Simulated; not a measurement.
# Charge state −1 of Al_Si in SiO2 (P3_121), part 2 of 2

Wanted: the geometry of Al_Si at charge −1 in SiO2 (P3_121), and the states that it brings. We take a cell of 72 host atoms with 1 Si taken out and 1 Al put in.

Plane-wave PAW DFT, r2SCAN; relaxation and single points of a defect supercell at fixed charge in a uniform background.

So far: The starting structure; Relaxation, r2SCAN.

## (3) Levels and charges at this geometry

Level of this step: plane-wave PAW DFT, r2SCAN; single point of a charged defect supercell on the structure relaxed with r2SCAN; PAW set soft_1.

The relaxed structure is kept and the sampling changed to a 2×2×2 shifted mesh. This run also reports how far each state near the gap is spread.

The sampling is now a 2×2×2 shifted mesh.

Contents of qm1.point/input.yaml:

```yaml
crystal:
  checkpoint: "../qm1.relax.run"
  host: checkpoint
total_charge: -1
basis:
  ecutwfc: 500
  xc_grid: 2
hamiltonian:
  xc: r2scan
  pseudopotentials: { kind: paw, paw: { folder: soft_1 } }
kpoints:
  mp_grid: { grid: [2, 2, 2], shift: [0.5, 0.5, 0.5] }
scf:
  occupations: { method: fermi_dirac, width: 0.01 }
  max_iter: 60
output:
  forces: true
  eigenvalues: true
  charged_corrections:
    epsilon: [2.49, 2.49, 2.52]
    static_epsilon: [4.64, 4.64, 4.86]
    defect_position: [0.265514, 0.265514, 0.5]
  eigenstates: { localisation: true }
  populations: true
  band_densities: [{ bands: [v1, v1] }, { bands: [c1, c1] }]
  write_density: true
  write_potential: true
  volumetric_format: npy
  elf: true
checkpoint:
  read: "../qm1.relax.run"
  write: "../qm1.point.run"
  compress: false
  write_wavefunctions: false
  write_every: 100000
```

Run with:

```bash
$ dft run input.yaml --threads 8 --pin off --max-ram 22609MiB --backend cpu --events-out ev --progress --plain --runs-dir out
```

Numbers of over 12 decimals in the logs are rounded to 6 here.

Log:

```text
[...]
crystal.checkpoint: the structure is that of <dir>, a `relax` run, at its step 5: its result, under r2scan at a charge of -1 e; 72 atoms read, 0 with a starting moment; crystal.structure_sha256 for this input is
[...]
Crystal: 72 atoms, lattice volume = 908.797 Å³
Basis set: ecut = 500 eV, 23025 PW (Γ), exchange–correlation on 144×144×160 points (8 copies of the dense FFT grid, shifted against one another)
Bands: 264, of which v1, the nominal top of the filled ones, is band 192 counted from 1 (191 counted from 0)
Symmetry: 1 space group operations
[...]
k-points: 4 of 8 (time reversal used)
[...]
Stability of the state it starts from, as read at its close in the unpolarized treatment: not read negative (Ritz values of 1 − χ₀K, real part plus size of imaginary part, from 0.96 to 1.2, by its mixing steps under no symmetry)
[...]
SCF iter   4: F=-42618.514405 eV  HF=-42618.514405 eV  |F-HF|=9.65e-9  |Δ(HF+E_count)|=   6.09e-8  Δρ=1.79e-6  dr2=2.88e-8  dr2_τ=1.16e-9  ethr=2.60e-11  ⟨swp⟩=13.2  Hψ=8629  notcnv=0
SCF 1 converged in 4 iterations: F = -42618.514405 eV  dr2 = 2.88e-8
[...]
SCF converged after 4 iterations
Free energy (F): -42618.514405 eV
[...]
Internal energy: -42618.514405 eV  (E = F + TS)
E sigma→0 (E₀):  -42618.514405 eV
Fermi energy:    5.771038 eV
[...]
--- Forces (eV/Å), atoms counted from 1 ---
  atom   1  Si    -0.00132021     0.00134444     0.00775306
  atom   2  Si     0.00456326    -0.00309337     0.00160264
  [... 1 atom left out ...]
  atom   4  O      0.00062746    -0.00343575    -0.00385898
  [... 4 atoms left out ...]
  atom   9  O      0.00129276     0.00590313     0.00152844
  atom  10  Al    -0.00378895     0.00257213     0.00177096
  [... 1 atom left out ...]
  atom  12  Si    -0.00010625    -0.00199212    -0.00317113
  [... 1 atom left out ...]
  atom  14  O      0.00202450    -0.00452327    -0.00337752
  [... 1 atom left out ...]
  atom  16  O      0.00279369    -0.00172823    -0.00029998
  [... 13 atoms left out ...]
  atom  30  Si     0.00463602     0.00011312    -0.00071855
  [... 7 atoms left out ...]
  atom  38  Si    -0.00173814     0.00055699    -0.00069482
  [... 6 atoms left out ...]
  atom  45  O     -0.00049902     0.00220260     0.00358886
  [... 27 atoms left out ...]
  max |Σ_I F_I| component: 1.32e-3 eV/Å
[...]
F Makov-Payne    = n/a  (the rows are of the electrons' constant alone; dft place-levels tells what screens the charge)
[...]
--- Band table (eV) ---
[...]
[... further k-points left out ...]
--- Löwdin populations: 72 sites ---
  site symbol       q [e]
     0     Si      2.2038
     1     Si      2.2278
  [... 1 atom left out ...]
     3      O      6.8603
  [... 4 atoms left out ...]
     8      O      6.8623
     9     Al      1.5732
  [... 1 atom left out ...]
    11     Si      2.2278
  [... 1 atom left out ...]
    13      O      6.8622
  [... 1 atom left out ...]
    15      O      6.8602
  [... 13 atoms left out ...]
    29     Si      2.2280
  [... 7 atoms left out ...]
    37     Si      2.2279
  [... 6 atoms left out ...]
    44      O      6.7955
  [... 27 atoms left out ...]
  spilling = 0.013468 (of n_electrons = 384.000000)
--- Band densities, each state counted as filled ---
  window                                       electrons  max residual (eV)  cut levels
  bands: [v1, v1]                               2.000000            9.6e-10           0
  bands: [c1, c1]                               2.000000             7.0e-5           0
```

Wall time 61 s (8 threads of Arm Neoverse V2, shared host); peak memory 5.5 GiB; 7.8 min of CPU time.

In the SCF lines HF is the Harris–Foulkes energy and dr2 the Hartree energy of the density residual, in eV; the loop may stop once dr2 is under the threshold and the program's other checks hold. Hψ counts applications of the Hamiltonian.

Under r2SCAN at a 2×2×2 shifted mesh the largest force component on this structure is 0.01 eV/Å.

From eigenstates.tsv, first k-point; energies on the run's zero. The participation number counts the atoms that a state is spread over, of 72; bands count from 0.

| spin | band | energy (eV) | occupation | participation | largest share on | share |
| --- | --- | --- | --- | --- | --- | --- |
| both | 186 | 1.903 | 2.00 | 14.7 | O9 | 0.18 |
| both | 187 | 1.926 | 2.00 | 19.1 | O14 | 0.12 |
| both | 188 | 2.059 | 2.00 | 11.4 | O14 | 0.14 |
| both | 189 | 2.356 | 2.00 | 7.0 | O14 | 0.26 |
| both | 190 | 2.373 | 2.00 | 7.4 | O9 | 0.25 |
| both | 191 | 2.570 | 2.00 | 6.0 | O4 | 0.26 |
| both | 192 | 9.396 | 0.00 | 65.2 | O61 | 0.02 |
| both | 193 | 10.119 | 0.00 | 57.8 | O49 | 0.03 |
| both | 194 | 10.133 | 0.00 | 55.8 | O7 | 0.04 |
| both | 195 | 10.326 | 0.00 | 61.4 | O67 | 0.03 |
| both | 196 | 10.854 | 0.00 | 57.0 | O27 | 0.03 |

Under r2SCAN at the first k-point of a 2×2×2 shifted mesh, the highest filled state is spread over 6 of 72 atoms, and the lowest empty one, 6.83 eV above it, is spread over 65 of 72 atoms.

Valence electrons by atom (Löwdin), nearest atoms first, with the excess over far atoms of the same element, which can also hold differences between inequivalent host sites (the log counts sites from 0):

| atom | distance from the centre (Å) | electrons | excess |
| --- | --- | --- | --- |
| Al10 | 0.09 | 1.573 | - |
| O4 | 1.69 | 6.860 | 0.064 |
| O16 | 1.69 | 6.860 | 0.064 |
| O14 | 1.78 | 6.862 | 0.066 |
| O9 | 1.78 | 6.862 | 0.066 |
| Si2 | 3.03 | 2.228 | 0.022 |
| Si12 | 3.04 | 2.228 | 0.022 |
| Si30 | 3.11 | 2.228 | 0.022 |

Smooth density of the highest filled band in the ac plane at fractional y = 0.266, through the centre, with atoms of Si and O and Al within 0.45 Å of it.

Ten steps, logarithmic in the rise over the least value, from '_' (0.00 Å⁻³) to '@' (0.30 Å⁻³), each cell a mean:
```
________________________________________________________
______________________..________________________________
____________________________________....________________
________________________________________________________
________________________________________________________
________________________________________________________
______________........__________________________________
____________..------::..________________________________
____________..--====::..________________________________
______________::----..__________________________________
______________________..::::....________________________
____________________..==****==::__________________..::..
..__________________..**@@@@**--__________________--++--
________--==--::__..--++####++::__..::..________..--==--
____::++@@@@##==....--++==::..____......::..____....____
__..==##@@@@%%++..__..----::__________::::..____________
____::++****++--..____....____________....______________
....__..::::::..________________________________________
__....__________________________________________________
______________________________....______________________
________________________________________________________
________________________________________________________
________________________________________________________
________________________________________________________
```
Columns run along a (9.8 Å), rows up along c (10.8 Å). Atoms in or near the plane, at fractional coordinates: Si at (0.27, 0.00), Si at (0.00, 0.33), O at (0.45, 0.44), Al at (0.27, 0.50), Si at (0.00, 0.83), O at (0.43, 0.94), Si at (0.77, 0.00), Si at (0.51, 0.33), O at (0.94, 0.44), Si at (0.77, 0.50), Si at (0.50, 0.83), O at (0.93, 0.94).

Smooth density of the lowest empty band in the ac plane at fractional y = 0.266, through the centre, with atoms of Si and O and Al within 0.45 Å of it.

Ten steps, logarithmic in the rise over the least value, from '_' (0.02 × 1e-2 Å⁻³) to '@' (2.34 × 1e-2 Å⁻³), each cell a mean:
```
::====--::----====..++%%%%==::====--------====..**%%%%==
::==::--**++::====::##@@@@++--==--::++++..====..##@@@@++
====--==####----==::--**++::==++--==####----==::--**++::
======::----..--==============++==::----..--++==========
--==++==--::--==++++++****++----====----==++++++******++
::--============++++++++++==::::--====++++++++****++++==
__..::==============++====::__..::==++++++++++++++++==::
....----====--------====--::....::==++++++====++++====::
------====--::::::----====------====++====----==========
==========--::::::----====--======++++====--====++++====
============--::::------::----==++++++++++====++++==----
::--========::....::..........--==++++**++======--::::..
..------::::........::++##++..::------==------..==####==
..----..::::__..::..::##%%##..::::..--==..::--..**@@%%++
--==::::**++::..--::..--==--__--::::**##==..--::::++++..
--==::..====....--====------::----::--==....--==--------
------::....::--====++++++++----====::::::--==++++++++==
::::----==========++++++==--::::--==========++++++++==--
__..::--==========++++====::__....--==++++++++++++==--..
....--====================::....::====++========++==--::
--====++++====----====++====----==++++++========++++====
++++++++++++======++++++++++++++++++++++++==++++++++++++
++++++******++==++++++======++++**********++++**++======
==++++++++**++======--....::==++++++****++======--::..::
```
Columns run along a (9.8 Å), rows up along c (10.8 Å). Atoms in or near the plane, at fractional coordinates: Si at (0.27, 0.00), Si at (0.00, 0.33), O at (0.45, 0.44), Al at (0.27, 0.50), Si at (0.00, 0.83), O at (0.43, 0.94), Si at (0.77, 0.00), Si at (0.51, 0.33), O at (0.94, 0.44), Si at (0.77, 0.50), Si at (0.50, 0.83), O at (0.93, 0.94).

Valence density in the ac plane at fractional y = 0.266, through the centre, with atoms of Si and O and Al within 0.45 Å of it. It is the smooth field of the valence electrons, not physical close to the nuclei.

Values in e/Å³, 13 rows by 16 columns, each cell a mean:
```
0.3 0.3 0.9 0.9 0.3 1.0 4.0 2.6 0.3 0.3 0.9 0.8 0.3 1.0 4.2 2.8
0.3 0.7 2.1 1.3 0.2 0.3 1.3 1.2 0.3 0.7 1.9 1.2 0.2 0.3 1.4 1.2
0.4 0.3 0.3 0.2 0.0 0.0 0.1 0.3 0.4 0.4 0.3 0.2 0.0 0.0 0.1 0.3
0.6 0.3 0.1 0.0 0.0 0.0 0.1 0.3 0.7 0.4 0.1 0.0 0.0 0.0 0.1 0.3
0.1 0.1 0.0 0.1 0.2 0.1 0.0 0.1 0.2 0.1 0.0 0.1 0.1 0.1 0.0 0.1
0.0 0.0 0.1 0.1 0.2 0.1 0.1 0.1 0.0 0.0 0.1 0.2 0.3 0.2 0.1 0.1
0.2 0.1 0.2 0.2 0.1 0.3 1.6 1.9 0.3 0.1 0.2 0.3 0.2 0.6 2.1 1.6
0.5 0.4 1.4 1.1 0.3 0.4 2.2 3.0 0.7 0.4 1.3 1.4 0.4 0.7 3.2 2.8
0.2 0.5 1.2 0.8 0.2 0.1 0.2 0.4 0.2 0.4 1.0 0.8 0.2 0.1 0.3 0.4
0.7 0.3 0.1 0.1 0.0 0.0 0.1 0.3 0.7 0.4 0.1 0.1 0.0 0.0 0.1 0.3
0.4 0.2 0.0 0.0 0.1 0.0 0.0 0.2 0.4 0.3 0.1 0.0 0.1 0.0 0.0 0.2
0.0 0.0 0.1 0.2 0.3 0.2 0.0 0.0 0.0 0.0 0.1 0.2 0.3 0.1 0.0 0.0
0.1 0.0 0.1 0.2 0.2 0.3 0.5 0.3 0.1 0.0 0.1 0.2 0.2 0.3 0.5 0.3
```
Columns run along a (9.8 Å), rows up along c (10.8 Å). Atoms in or near the plane, at fractional coordinates: Si at (0.27, 0.00), Si at (0.00, 0.33), O at (0.45, 0.44), Al at (0.27, 0.50), Si at (0.00, 0.83), O at (0.43, 0.94), Si at (0.77, 0.00), Si at (0.51, 0.33), O at (0.94, 0.44), Si at (0.77, 0.50), Si at (0.50, 0.83), O at (0.93, 0.94).

From the caveats of place-levels on the r2SCAN run of this state at a 2×2×2 shifted mesh, each cut to its opening words:

- charge −1: it parts from the run at its places by a charge that spreads by about 2.3 Å along one vector (1.9 Å or more is wide), by its potential at epsilon [2.49, 2.49, [...]
- charge −1: its displacements don't fall off away from the defect: farther atoms stand 0.037 Å off the host's places

## (4) What came out

* charge: −1
* total moment: none, the run has no spin polarisation
* energy gained in the first finished relaxation of this state as set up: 4.57 eV, from the randomly displaced start
* largest displacement from the ideal sites: 0.20 Å
* neighbours of Al10: O 1.73, O 1.73, O 1.74, O 1.74, Si 3.08, Si 3.08, Si 3.08, Si 3.08 Å
* move of Al10 off its site: 0.08 Å
* highest filled state at the first k-point: spread over 6 of 72 atoms
* lowest empty state at the first k-point: 6.83 eV above it, spread over 65 of 72 atoms

In words: At charge −1 the cell relaxes by 4.57 eV from its start (a figure that depends in part on that start) in its first finished relaxation; after the last one (r2SCAN) atoms stand up to 0.20 Å from the ideal sites; at the first k-point the highest filled state is spread over 6 of 72 atoms and the lowest empty one lies 6.83 eV above it. place-levels (r2SCAN) holds charge −1 at 0 μB, and puts (0/−1) at 0.82 eV above the valence top, with a gap of 6.60 eV. The energy fell by 4.568 eV from the randomly displaced start; against the sites as typed, O14 ends farthest off, by 0.20 Å, once the mean shift is taken out. Against a neutral run at the same places, place-levels reads the difference in charge as wide (2.25 Å where it is widest against the cell, wide from 1.88 Å); the carrier so read can be that of either run. What this leaves open: r2SCAN makes the gap too small and tends to spread out bound carriers.

[Logs are printed without paths, hosts, clocks, repeated set-up lines and the standing remarks that a program may print on its own settings, such as how far it seeks lower states.]

[Hosts, paths, dates, database ids (printed as entryN), source tags and the programs' standing remarks are cut or masked in the printed files.]

[A defect's name tells the site on which it was built; relaxed atoms can leave that site.]

[For some hosts the program warned that the k-mesh of the response run may be too coarse for force constants and the static dielectric constant; such warnings are not shown here.]
